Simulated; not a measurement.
# Charge state −1 of Al_Zn in ZnO (P6_3mc)

How does the lattice of ZnO (P6_3mc) respond to Al_Zn at charge −1, and which states lie at the filling edge? The model is a cell of 72 host atoms with 1 Zn taken out and 1 Al put in.

Main program and level: unnamed code; plane-wave PAW DFT, r2SCAN; relaxation and single points of a defect supercell at fixed charge in a uniform background.

## 1. The structure

The cell holds 72 atoms: 35 Zn, 36 O and 1 Al. Cell: a = 9.705 Å, b = 9.705 Å, c = 10.424 Å, α = 90.0°, β = 90.0°, γ = 120.0°. It derives from ZnO (space group P6_3mc). Nearest the centre at fractional (0.444, 0.556, 0.500): Al38 at 0.00 Å, O11 at 1.97 Å, O43 at 1.97 Å, O35 at 1.97 Å, O40 at 1.98 Å, Zn9 at 3.21 Å, Zn41 at 3.21 Å, Zn13 at 3.21 Å. The cell carries charge −1.

Coordinates:

```xyz
72
Lattice="9.7047 0.0000 0.0000 -4.8523 8.4045 0.0000 0.0000 0.0000 10.4244" Properties=species:S:1:pos:R:3 pbc="T T T"
Zn    1.6174    0.9338    2.6083
Zn    0.0000    1.8677    0.0022
O     1.6174    0.9338    4.5862
O     0.0000    1.8677    1.9801
Zn    1.6174    0.9338    7.8205
Zn    0.0000    1.8677    5.2144
O     1.6174    0.9338    9.7984
O     0.0000    1.8677    7.1923
Zn    0.0000    3.7353    2.6083
Zn   -1.6174    4.6692    0.0022
O     0.0000    3.7353    4.5862
O    -1.6174    4.6692    1.9801
Zn    0.0000    3.7353    7.8205
Zn   -1.6174    4.6692    5.2144
O     0.0000    3.7353    9.7984
O    -1.6174    4.6692    7.1923
Zn   -1.6174    6.5368    2.6083
Zn   -3.2349    7.4707    0.0022
O    -1.6174    6.5368    4.5862
O    -3.2349    7.4707    1.9801
Zn   -1.6174    6.5368    7.8205
Zn   -3.2349    7.4707    5.2144
O    -1.6174    6.5368    9.7984
O    -3.2349    7.4707    7.1923
Zn    4.8523    0.9338    2.6083
Zn    3.2349    1.8677    0.0022
O     4.8523    0.9338    4.5862
O     3.2349    1.8677    1.9801
Zn    4.8523    0.9338    7.8205
Zn    3.2349    1.8677    5.2144
O     4.8523    0.9338    9.7984
O     3.2349    1.8677    7.1923
Zn    3.2349    3.7353    2.6083
Zn    1.6174    4.6692    0.0022
O     3.2349    3.7353    4.5862
O     1.6174    4.6692    1.9801
Zn    3.2349    3.7353    7.8205
Al    1.6174    4.6692    5.2144
O     3.2349    3.7353    9.7984
O     1.6174    4.6692    7.1923
Zn    1.6174    6.5368    2.6083
Zn    0.0000    7.4707    0.0022
O     1.6174    6.5368    4.5862
O     0.0000    7.4707    1.9801
Zn    1.6174    6.5368    7.8205
Zn    0.0000    7.4707    5.2144
O     1.6174    6.5368    9.7984
O     0.0000    7.4707    7.1923
Zn    8.0872    0.9338    2.6083
Zn    6.4698    1.8677    0.0022
O     8.0872    0.9338    4.5862
O     6.4698    1.8677    1.9801
Zn    8.0872    0.9338    7.8205
Zn    6.4698    1.8677    5.2144
O     8.0872    0.9338    9.7984
O     6.4698    1.8677    7.1923
Zn    6.4698    3.7353    2.6083
Zn    4.8523    4.6692    0.0022
O     6.4698    3.7353    4.5862
O     4.8523    4.6692    1.9801
Zn    6.4698    3.7353    7.8205
Zn    4.8523    4.6692    5.2144
O     6.4698    3.7353    9.7984
O     4.8523    4.6692    7.1923
Zn    4.8523    6.5368    2.6083
Zn    3.2349    7.4707    0.0022
O     4.8523    6.5368    4.5862
O     3.2349    7.4707    1.9801
Zn    4.8523    6.5368    7.8205
Zn    3.2349    7.4707    5.2144
O     4.8523    6.5368    9.7984
O     3.2349    7.4707    7.1923
```

Known beforehand: the electronic dielectric constant, (5.30, 5.30, 5.34), and the static one, (10.07, 10.07, 10.93), from a response run on this crystal (DFPT, PBEsol) at that run's own cell.

The cell's shortest repeat is 9.7 Å.

Spin is on, and the cell's moment is fixed at 2 μB.

## 2. Relaxation, r2SCAN

Each atom starts 0.05 Å or so off its site in a random direction: a symmetric start keeps its symmetry, and would miss off-centre moves and Jahn–Teller distortions. Forces are taken at one point at (¼, ¼, ¼). The cell holds 1 electron more than the neutral one, with a uniform background that keeps it neutral on the whole. The moment is locked at 2 μB to get this spin state; other moments, where tried, are runs of their own.

Contents of qm1_M2.relax/input.yaml:

```yaml
crystal:
  lattice:
    - [3.23489549, 0.0, 0.0]
    - [-1.61744775, 2.80150168, 0.0]
    - [0.0, 0.0, 5.2122085]
  atoms:
    - { symbol: Zn, position: [0.66666667, 0.33333333, 0.50041752] }
    - { symbol: Zn, position: [0.33333333, 0.66666667, 0.00041752] }
    - { symbol: O, position: [0.66666667, 0.33333333, 0.87989248] }
    - { symbol: O, position: [0.33333333, 0.66666667, 0.37989248] }
  supercell: [3, 3, 2]
  defects: [{ substitution: { at: 37, symbol: Al } }]
total_charge: -1
basis:
  ecutwfc: 500
  xc_grid: 2
hamiltonian:
  xc: r2scan
  pseudopotentials: { kind: paw, paw: { folder: soft_1 } }
kpoints:
  mp_grid: { grid: [1, 1, 1], shift: [0.25, 0.25, 0.25] }
magnetization:
  spin_polarized: true
  initial_magnetization: 2
  spin_locking: { lock_magnetization: hard }
scf:
  occupations: { method: fixed }
  max_iter: 80
output:
  forces: true
  charged_corrections: { epsilon: [5.3, 5.3, 5.34], static_epsilon: [10.07, 10.07, 10.93] }
relax:
  f_tol: 0.02
  max_steps: 80
  random_displacement: { amplitude: 0.05, seed: 1239 }
checkpoint:
  write: "../qm1_M2.relax.run"
  compress: false
  write_wavefunctions: true
  write_every: 100000
```

Started as:

```bash
$ dft run input.yaml --threads 4 --pin off --max-ram 15073MiB --backend cpu --events-out ev --progress --plain --runs-dir out
```

Numbers of over 12 decimals in the logs are rounded to 6 here.

Log:

```text
[... repeated set-up lines and file paths are left out, and long positions are rounded to six places ...]
Warning: This run holds its total moment fixed (magnetization.spin_locking.lock_magnetization: hard) and mixes its density by anderson or broyden (scf.mixing.algorithm, typed or taken by auto). [...]
Engine: dft, aarch64-unknown-linux-gnu
Pseudopotentials: kind: paw
Pseudopotential: Zn, paw, valence charge 12, recommended cutoff 500 eV (meta_gga), soft_1/Zn.paw
Pseudopotential: O, paw, valence charge 6, recommended cutoff 500 eV (meta_gga), soft_1/O.paw
Pseudopotential: Al, paw, valence charge 3, recommended cutoff 500 eV (meta_gga), soft_1/Al.paw
Functional definition: r2SCAN
  parameter k0 = 0.174
  parameter k1 = 0.065
  parameter a1 = 4.9479
  exchange = r2scan_x(k0 = k0, k1 = k1, a1 = a1)
  correlation = r2scan_c
Crystal: 72 atoms, lattice volume = 850.248 Å³
Basis set: ecut = 500 eV, 21561 PW (Γ), exchange–correlation on 144×144×160 points (8 copies of the dense FFT grid, shifted against one another)
Bands: 393, of which v1, the nominal top of the filled ones, is band 320 counted from 1 (319 counted from 0)
Symmetry: 1 space group operations
k-points: 1
Non-local potential: Zn, projectors of the file, l = 0: 2, l = 1: 2, l = 2: 3, l = 3: 1
Non-local potential: O, projectors of the file, l = 0: 2, l = 1: 2, l = 2: 1
Non-local potential: Al, projectors of the file, l = 0: 2, l = 1: 2, l = 2: 1
PAW form: soft (Blöchl's): semilocal exchange-correlation on the pseudo side does not see the compensation charge
PAW frozen core: Zn, regenerated for the run's functional (the file was generated under x = pbe(κ = 0.804, μ = 0.219515), c = pbe(β = 0.066725))
PAW frozen core: O, regenerated for the run's functional (the file was generated under x = pbe(κ = 0.804, μ = 0.219515), c = pbe(β = 0.066725))
PAW frozen core: Al, regenerated for the run's functional (the file was generated under x = pbe(κ = 0.804, μ = 0.219515), c = pbe(β = 0.066725))
PAW one-centre angular grid: Zn, 590 points (default); XC on 160 Gauss nodes
PAW one-centre angular grid: O, 302 points (default); XC on 160 Gauss nodes
PAW one-centre angular grid: Al, 302 points (default); XC on 160 Gauss nodes
Initial density: superposition of atomic densities (chi_scale 0.1, normalization cell, long waves kept (reshape's long-wave potential 0.21 eV rms))
Starting moments: Σ|m| = 2 μB on 72 of 72 sites
Initial wavefunctions: pseudopotential atomic-orbital guess
Functional: x = r2scan, c = r2scan; τ floored in thin density (d = 2e-4 eV/Å³)
SCF iter   1: F=—  HF=-137438.078746 eV  |F-HF|=—  |Δ(HF+E_count)|=         —  Δρ=6.09e-2 (↑5.60e-2 ↓6.09e-2)  dr2=6.32e1  dr2_τ=4.01e-1  dr2_m=5.46e-2  M=2.000 μB ∫|m|=2.000 μB  β_m=1.20  ethr=3.10e-3  ⟨swp⟩=5.0  Hψ=3500  notcnv=0  defer=140
preconditioner: auto → Resta (q_TF=auto, 2.602 Å⁻¹)  ε∞=5.7  [insulator: Δε(μ)=0.025 eV  Ē_g=14.918 eV  n_scr=242 (ndim 8)  ℏωp=32.2 eV  f_vac=0.000  ε∞_Penn≈5.7]
spin=Collinear: Resta preconditioning applied to the charge; magnetization (m = ρ↑ − ρ↓) channel mixes plain (no charge-response kernel on spin).
SCF iter   2: F=—  HF=-137425.183967 eV  |F-HF|=—  |Δ(HF+E_count)|=    1.29e1  Δρ=3.12e-2 (↑3.12e-2 ↓3.07e-2)  dr2=2.07e1  dr2_τ=8.35e-2  dr2_m=1.60e-3  M=2.000 μB ∫|m|=2.034 μB  β_m=1.20  ethr=3.10e-3  ⟨swp⟩=2.0  Hψ=1431  notcnv=0  defer=139  κ⁻¹=1.0e0(r=1)
SCF iter   3: F=—  HF=-137423.019768 eV  |F-HF|=—  |Δ(HF+E_count)|=    2.16e0  Δρ=8.65e-3 (↑8.46e-3 ↓8.65e-3)  dr2=2.57e0  dr2_τ=1.48e-2  dr2_m=3.58e-3  M=2.000 μB ∫|m|=2.086 μB  β_m=1.20  ethr=3.10e-3  ⟨swp⟩=2.0  Hψ=1215  notcnv=0  defer=140  κ⁻¹=1.9e-2(r=2)
SCF iter   4: F=—  HF=-137422.600008 eV  |F-HF|=—  |Δ(HF+E_count)|=   4.20e-1  Δρ=4.52e-3 (↑4.06e-3 ↓4.52e-3)  dr2=4.50e-1  dr2_τ=5.64e-3  dr2_m=4.88e-3  M=2.000 μB ∫|m|=2.089 μB  β_m=1.20  ethr=4.02e-4  ⟨swp⟩=2.0  Hψ=1361  notcnv=0  defer=142  κ⁻¹=9.4e-3(r=3)
SCF iter   5: F=—  HF=-137422.897489 eV  |F-HF|=—  |Δ(HF+E_count)|=   2.97e-1  Δρ=3.52e-3 (↑3.52e-3 ↓3.29e-3)  dr2=1.70e-1  dr2_τ=1.37e-3  dr2_m=2.69e-4  M=2.000 μB ∫|m|=2.094 μB  β_m=1.20  ethr=7.03e-5  ⟨swp⟩=2.5  Hψ=1362  notcnv=0  defer=142  κ⁻¹=9.7e-4(r=4)
SCF iter   6: F=—  HF=-137422.981269 eV  |F-HF|=—  |Δ(HF+E_count)|=   8.38e-2  Δρ=1.47e-3 (↑1.04e-3 ↓1.47e-3)  dr2=3.12e-2  dr2_τ=2.36e-4  dr2_m=6.23e-4  M=2.000 μB ∫|m|=2.094 μB  β_m=1.20  ethr=2.65e-5  ⟨swp⟩=3.0  Hψ=1294  notcnv=0  defer=142  κ⁻¹=4.7e-4(r=5)
SCF iter   7: F=—  HF=-137422.964871 eV  |F-HF|=—  |Δ(HF+E_count)|=   1.64e-2  Δρ=5.01e-4 (↑5.01e-4 ↓4.84e-4)  dr2=5.19e-3  dr2_τ=4.73e-5  dr2_m=1.43e-5  M=2.000 μB ∫|m|=2.092 μB  β_m=1.20  ethr=4.87e-6  ⟨swp⟩=3.0  Hψ=1264  notcnv=0  defer=142  κ⁻¹=5.7e-5(r=6)
SCF iter   8: F=—  HF=-137422.965361 eV  |F-HF|=—  |Δ(HF+E_count)|=   4.90e-4  Δρ=3.09e-4 (↑3.09e-4 ↓3.03e-4)  dr2=9.85e-4  dr2_τ=1.21e-5  dr2_m=1.82e-6  M=2.000 μB ∫|m|=2.091 μB  β_m=1.20  ethr=8.12e-7  ⟨swp⟩=2.0  Hψ=1290  notcnv=0  defer=142  κ⁻¹=8.4e-6(r=7)
SCF iter   9: F=—  HF=-137422.971041 eV  |F-HF|=—  |Δ(HF+E_count)|=   5.68e-3  Δρ=2.87e-4 (↑2.87e-4 ↓2.80e-4)  dr2=1.04e-3  dr2_τ=3.97e-6  dr2_m=5.56e-7  M=2.000 μB ∫|m|=2.091 μB  β_m=1.20  ethr=1.54e-7  ⟨swp⟩=2.0  Hψ=1287  notcnv=0  defer=142  κ⁻¹=2.6e-6(r=8)
SCF iter  10: F=—  HF=-137422.971934 eV  |F-HF|=—  |Δ(HF+E_count)|=   8.93e-4  Δρ=1.02e-4 (↑1.01e-4 ↓1.02e-4)  dr2=2.18e-4  dr2_τ=8.88e-7  dr2_m=1.27e-7  M=2.000 μB ∫|m|=2.091 μB  β_m=1.20  ethr=1.54e-7  ⟨swp⟩=2.0  Hψ=1179  notcnv=0  defer=142  κ⁻¹=5.3e-7(r=8)
SCF iter  11: F=—  HF=-137422.971774 eV  |F-HF|=—  |Δ(HF+E_count)|=   1.61e-4  Δρ=4.98e-5 (↑4.98e-5 ↓4.46e-5)  dr2=5.85e-5  dr2_τ=3.66e-7  dr2_m=2.22e-7  M=2.000 μB ∫|m|=2.091 μB  β_m=1.20  ethr=3.41e-8  ⟨swp⟩=2.0  Hψ=1216  notcnv=0  defer=142  κ⁻¹=3.2e-6(r=8)
SCF iter  12: F=—  HF=-137422.971731 eV  |F-HF|=—  |Δ(HF+E_count)|=   4.25e-5  Δρ=1.98e-5 (↑1.98e-5 ↓1.82e-5)  dr2=5.16e-6  dr2_τ=4.85e-8  dr2_m=1.32e-7  M=2.000 μB ∫|m|=2.091 μB  β_m=1.20  ethr=1.56e-9  ⟨swp⟩=2.0  Hψ=2652  notcnv=0  κ⁻¹=4.8e-6(r=8)
SCF iter  13: F=-137422.971733 eV  HF=-137422.971732 eV  |F-HF|=9.37e-7  |Δ(HF+E_count)|=   6.47e-7  Δρ=7.55e-6 (↑6.82e-6 ↓7.55e-6)  dr2=8.85e-7  dr2_τ=1.47e-8  dr2_m=1.43e-8  M=2.000 μB ∫|m|=2.091 μB  ethr=8.06e-10  ⟨swp⟩=3.0  Hψ=1989  notcnv=0
SCF 1 converged in 13 iterations: F = -137422.971733 eV  dr2 = 8.85e-7
  greatest PAW one-centre occupation: 0.987 electrons in one spin orbital (limit 2), on the Zn atom at site 13 (counted from 0), in its partial waves of l = 2
[...]
SCF iter   5: F=—  HF=-137425.174351 eV  |F-HF|=—  |Δ(HF+E_count)|=   6.83e-4  Δρ=2.01e-5 (↑1.81e-5 ↓2.01e-5)  dr2=7.48e-6  dr2_τ=5.93e-8  dr2_m=8.18e-8  M=2.000 μB ∫|m|=2.092 μB  β_m=1.20  ethr=3.40e-9  ⟨swp⟩=2.0  Hψ=1274  notcnv=0  defer=136  κ⁻¹=3.3e-3(r=4)
SCF iter   6: F=—  HF=-137425.174352 eV  |F-HF|=—  |Δ(HF+E_count)|=   1.09e-6  Δρ=1.04e-5 (↑1.04e-5 ↓9.91e-6)  dr2=2.66e-6  dr2_τ=2.09e-8  dr2_m=6.49e-8  M=2.000 μB ∫|m|=2.092 μB  β_m=1.20  ethr=1.17e-9  ⟨swp⟩=2.5  Hψ=1290  notcnv=0  defer=136  κ⁻¹=5.0e-4(r=5)
SCF iter   7: F=—  HF=-137425.174353 eV  |F-HF|=—  |Δ(HF+E_count)|=   8.52e-7  Δρ=4.00e-6 (↑3.73e-6 ↓4.00e-6)  dr2=7.01e-7  dr2_τ=3.05e-9  dr2_m=1.01e-8  M=2.000 μB ∫|m|=2.092 μB  β_m=1.20  ethr=4.16e-10  ⟨swp⟩=2.5  Hψ=1290  notcnv=0  defer=136  κ⁻¹=1.1e-4(r=6)
SCF iter   8: F=—  HF=-137425.174353 eV  |F-HF|=—  |Δ(HF+E_count)|=   8.27e-9  Δρ=2.34e-6 (↑2.34e-6 ↓2.21e-6)  dr2=1.63e-7  dr2_τ=9.34e-10  dr2_m=1.89e-9  M=2.000 μB ∫|m|=2.092 μB  β_m=1.20  ethr=1.10e-10  ⟨swp⟩=2.0  Hψ=1243  notcnv=0  defer=136  κ⁻¹=2.9e-5(r=7)
SCF iter   9: F=—  HF=-137425.174353 eV  |F-HF|=—  |Δ(HF+E_count)|=   3.49e-9  Δρ=1.59e-6 (↑1.59e-6 ↓1.10e-6)  dr2=5.38e-8  dr2_τ=2.85e-10  dr2_m=1.56e-9  M=2.000 μB ∫|m|=2.092 μB  β_m=1.20  ethr=1.56e-11  ⟨swp⟩=3.0  Hψ=1990  notcnv=0  κ⁻¹=1.0e-5(r=8)
SCF iter  10: F=-137425.174353 eV  HF=-137425.174353 eV  |F-HF|=1.05e-9  |Δ(HF+E_count)|=   4.39e-9  Δρ=5.03e-7 (↑4.97e-7 ↓5.03e-7)  dr2=4.75e-9  dr2_τ=4.26e-11  dr2_m=1.14e-10  M=2.000 μB ∫|m|=2.092 μB  ethr=8.41e-12  ⟨swp⟩=3.0  Hψ=1963  notcnv=0
SCF 7 converged in 10 iterations: F = -137425.174353 eV  dr2 = 4.75e-9
relax step   7: F+E_penalty+E_count = -137425.17435257 eV  Δ(F+E_penalty+E_count) = -6.576e-4 eV  max|allowed force component| = 8.529e-3 eV/Å  Δτ_max = 0.0027 Å  (10 SCF iters, accepted)
NSCF: frozen V_eff on 1 k-points
the band table was solved once a step of the walk had ended and its energy, with any forces and stress, was formed, with the checks that follow a solve (3039 applications of the Hamiltonian). They found nothing against the state; [...]
iter 1 solved again at ethr=1.00e-12 eV; its pass at ethr=3.10e-3 eV (dr2=4.75e-9 eV) is discarded
SCF iter   1: F=—  HF=-137425.174353 eV  |F-HF|=—  |Δ(HF+E_count)|=         —  Δρ=5.02e-7 (↑4.97e-7 ↓5.02e-7)  dr2=4.72e-9  dr2_τ=4.22e-11  dr2_m=1.14e-10  M=2.000 μB ∫|m|=2.092 μB  β_m=1.20  ethr=1.00e-12  ⟨swp⟩=2.0  Hψ=2818  notcnv=0
SCF iter   2: F=-137425.174353 eV  HF=-137425.174353 eV  |F-HF|=4.37e-10  |Δ(HF+E_count)|=   1.05e-9  Δρ=3.75e-7 (↑3.66e-7 ↓3.75e-7)  dr2=3.16e-9  dr2_τ=1.85e-11  dr2_m=1.15e-11  M=2.000 μB ∫|m|=2.092 μB  ethr=1.00e-12  ⟨swp⟩=2.0  Hψ=1434  notcnv=0
SCF 8 converged in 2 iterations: F = -137425.174353 eV  dr2 = 3.16e-9
NSCF: frozen V_eff on 1 k-points
the band table was solved once a step of the walk had ended and its energy, with any forces and stress, was formed, with the checks that follow a solve (2214 applications of the Hamiltonian). They found nothing against the state; [...]
SCF converged after 2 iterations
Stability not checked: this state was not tested for a lower state beside it, because the mixer in use, unlike msr1, does not test its closes by its own steps (another_mixer; see scf.mixing.algorithm and scf.lower_state_search)
Magnetization: 2.0000 μB (321.0000 up, 319.0000 down)
Absolute magnetization: 2.1182 μB (∫|ρ↑−ρ↓|, with the PAW one-centre terms)
Spin contamination: 0.0007 ħ² per cell (⟨S²⟩ above its minimum at these occupations)
Per-site moments (μB) at R_I (Å): [(0.00179864, 0.809792), (0.00307813, 0.811122), (0.020485, 0.808938), [... 69 left out ...]
Free energy (F): -137425.174353 eV
Harris-Foulkes:  -137425.174353 eV  (|F-HF|=4.37e-10)
Internal energy: -137425.174353 eV  (E = F + TS)
E sigma→0 (E₀):  -137425.174353 eV
Fermi energy:    9.829766 (↑ 10.196319, ↓ 6.674463) eV
--- Per-component energies (eV) ---
  E_band       = 808.436070
  E_kinetic    = 11239.277384
  E_local      = -78763.543836  (includes V_loc(G=0)·N_el)
  E_nonlocal   = 30991.107033
  E_hartree    = 29766.255871
  E_xc         = -5023.290055
  E_vxc        = -5485.364313  (∫ρ·V_xc dr)
  E_paw        = -73562.198341  (= ΣΔE_a)
  E_vpaw       = -17028.840937  (= ΣTr[D̂ρ^β])
  E_aug_tail   = 0.011898  (compensation charges beyond the density's cutoff)
  E_vtau       = 323.277313  (kinetic-family band-sum trace: ∫τ·v_τ [+ j·A + Jᵃ·Aᵃ] dr)
  E_ewald      = -52065.192728
  E_core_change = -7.601579  (= ΣΔE_core)
  E_smearing   = -0.000000  (= −TS)
  E_closure    = -0.000000  (closes the sum)
  E_deformation_potential = -14.145437  (in the stress; not in F)
  Σ components = -137425.174353   (vs F -137425.174353, Δ=0.00e0)
--- Forces (eV/Å), atoms counted from 1 ---
  atom   1  Zn     0.00732318    -0.00424959     0.00152887
  atom   2  Zn     0.00171651     0.00010229     0.00035787
  [... 6 atoms left out ...]
  atom   9  Zn    -0.00080557     0.00358188    -0.00046411
  [... 1 atom left out ...]
  atom  11  O      0.00125727    -0.00586751    -0.00167583
  [... 1 atom left out ...]
  atom  13  Zn    -0.00497584     0.00073816     0.00429131
  [... 19 atoms left out ...]
  atom  33  Zn     0.00601308    -0.00579161     0.00325315
  [... 1 atom left out ...]
  atom  35  O     -0.00621186     0.00366793    -0.00292555
  [... 2 atoms left out ...]
  atom  38  Al     0.00165131    -0.00252306     0.00632034
  [... 1 atom left out ...]
  atom  40  O     -0.00194890     0.00225003    -0.00286065
  atom  41  Zn    -0.00273101    -0.00027458    -0.00072970
  [... 1 atom left out ...]
  atom  43  O      0.00501668     0.00317533    -0.00316570
  [... 1 atom left out ...]
  atom  45  Zn    -0.00145208     0.00345928     0.00343839
  [... 27 atoms left out ...]
  max |Σ_I F_I| component: 7.02e-3 eV/Å
--- Charged-cell corrections in eV (Makov–Payne, q = -1.000 e, ε = [10.070, 10.070, 10.930]) ---
  F (periodic)     = -137425.174353  (uncorrected; the corrections below are reported, never added to it)
  E_corr1          = +0.209311  (monopole, q²α_M/2ε̄L, of the cell on which ε is isotropic)
  F Makov-Payne    = -137424.965041  (F + E_corr1; no measured alignment; for a localised charge, not one spread in a band: unchecked)
  no potential alignment in this run, which stands beside a crystal: run the host's input off dft write-host-input, and read the two finished runs by dft place-levels (neither reads a slab, a wire or a sheet, whose cell leaves a vacuum)
--- Band table (eV) ---
  k-point 0 ↑: bands = ["-12.6183", "-12.1510", "-12.1260", "-12.0953", [... 385 left out ...] "17.6976", "17.7359", "17.7562", "17.8501"]
  k-point 0 ↓: bands = ["-12.5744", "-12.1018", "-12.0828", "-12.0491", [... 385 left out ...] "17.7562", "17.8041", "17.8139", "17.9218"]
--- Relaxed structure (7 steps of the walk, 7 accepted, 0 SCFs on fresh bases) ---
  F+E_penalty+E_count = -137425.17435257 eV   max|allowed force component| = 8.529e-3 eV/Å
  atoms:
    - { symbol: Zn, position: [0.222531, 0.110923, 0.250704] }
    - { symbol: Zn, position: [0.111006, 0.223153, 0.001110] }
    [... 6 atoms left out ...]
    - { symbol: Zn, position: [0.222305, 0.444908, 0.249854] }
    [... 1 atom left out ...]
    - { symbol: O, position: [0.244110, 0.454099, 0.445614] }
    [... 1 atom left out ...]
    - { symbol: Zn, position: [0.221158, 0.444290, 0.749567] }
    [... 19 atoms left out ...]
    - { symbol: Zn, position: [0.556351, 0.444798, 0.250726] }
    [... 1 atom left out ...]
    - { symbol: O, position: [0.546695, 0.454161, 0.446650] }
    [... 2 atoms left out ...]
    - { symbol: Al, position: [0.445301, 0.554939, 0.501106] }
    [... 1 atom left out ...]
    - { symbol: O, position: [0.445521, 0.554485, 0.672971] }
    - { symbol: Zn, position: [0.555376, 0.778017, 0.250151] }
    [... 1 atom left out ...]
    - { symbol: O, position: [0.546241, 0.756323, 0.446169] }
    [... 1 atom left out ...]
    - { symbol: Zn, position: [0.555499, 0.778723, 0.749161] }
    [... 27 atoms left out ...]
```

Run time: 8.3 min. Hardware: 4 threads of Arm Neoverse V2, shared host; peak memory 5 GiB; 33 min of CPU time.

Step by step:

```csv
step,energy less that of the first step (eV),largest force component (eV/Å)
1,0.0000,2.5397
2,-1.2063,2.0396
3,-2.1654,0.1922
4,-2.1911,0.1614
5,-2.1961,0.1289
6,-2.2020,0.0228
7,-2.2026,0.0085
```

The atoms that moved most (Å, from the sites as typed, ahead of the random displacement, the mean shift of all atoms taken out):

```csv
atom,dx,dy,dz,length
O43,0.012,-0.181,0.060,0.191
O11,0.163,0.080,0.054,0.190
O40,0.013,-0.010,-0.182,0.183
O35,-0.135,0.081,0.065,0.170
O47,0.007,-0.015,-0.031,0.035
O15,0.016,-0.001,-0.024,0.029
O28,0.000,0.014,0.021,0.025
O52,-0.007,0.004,-0.022,0.023
```

The largest force component ends at 0.0085 eV/Å, within the tolerance of 0.02 eV/Å. The energy fell by 2.20 eV, counted from the randomly displaced start.

Neighbours of Al38 at the end:

```csv
atom,distance (Å)
O43,1.787
O11,1.787
O35,1.791
O40,1.792
Zn45,3.198
Zn13,3.203
Zn33,3.204
Zn37,3.209
Zn41,3.219
Zn9,3.221
O36,3.223
Zn30,3.231
Zn62,3.235
Zn6,3.239
Zn70,3.242
Zn14,3.246
```

[end of part 1 of 2]

[Logs are printed without paths, hosts, clocks, repeated set-up lines and the standing remarks that a program may print on its own settings, such as how far it seeks lower states.]

[Hosts, paths, dates, database ids (printed as entryN), source tags and the programs' standing remarks are cut or masked in the printed files.]

[A defect's name tells the site on which it was built; relaxed atoms can leave that site.]

[For some hosts the program warned that the k-mesh of the response run may be too coarse for force constants and the static dielectric constant; such warnings are not shown here.]
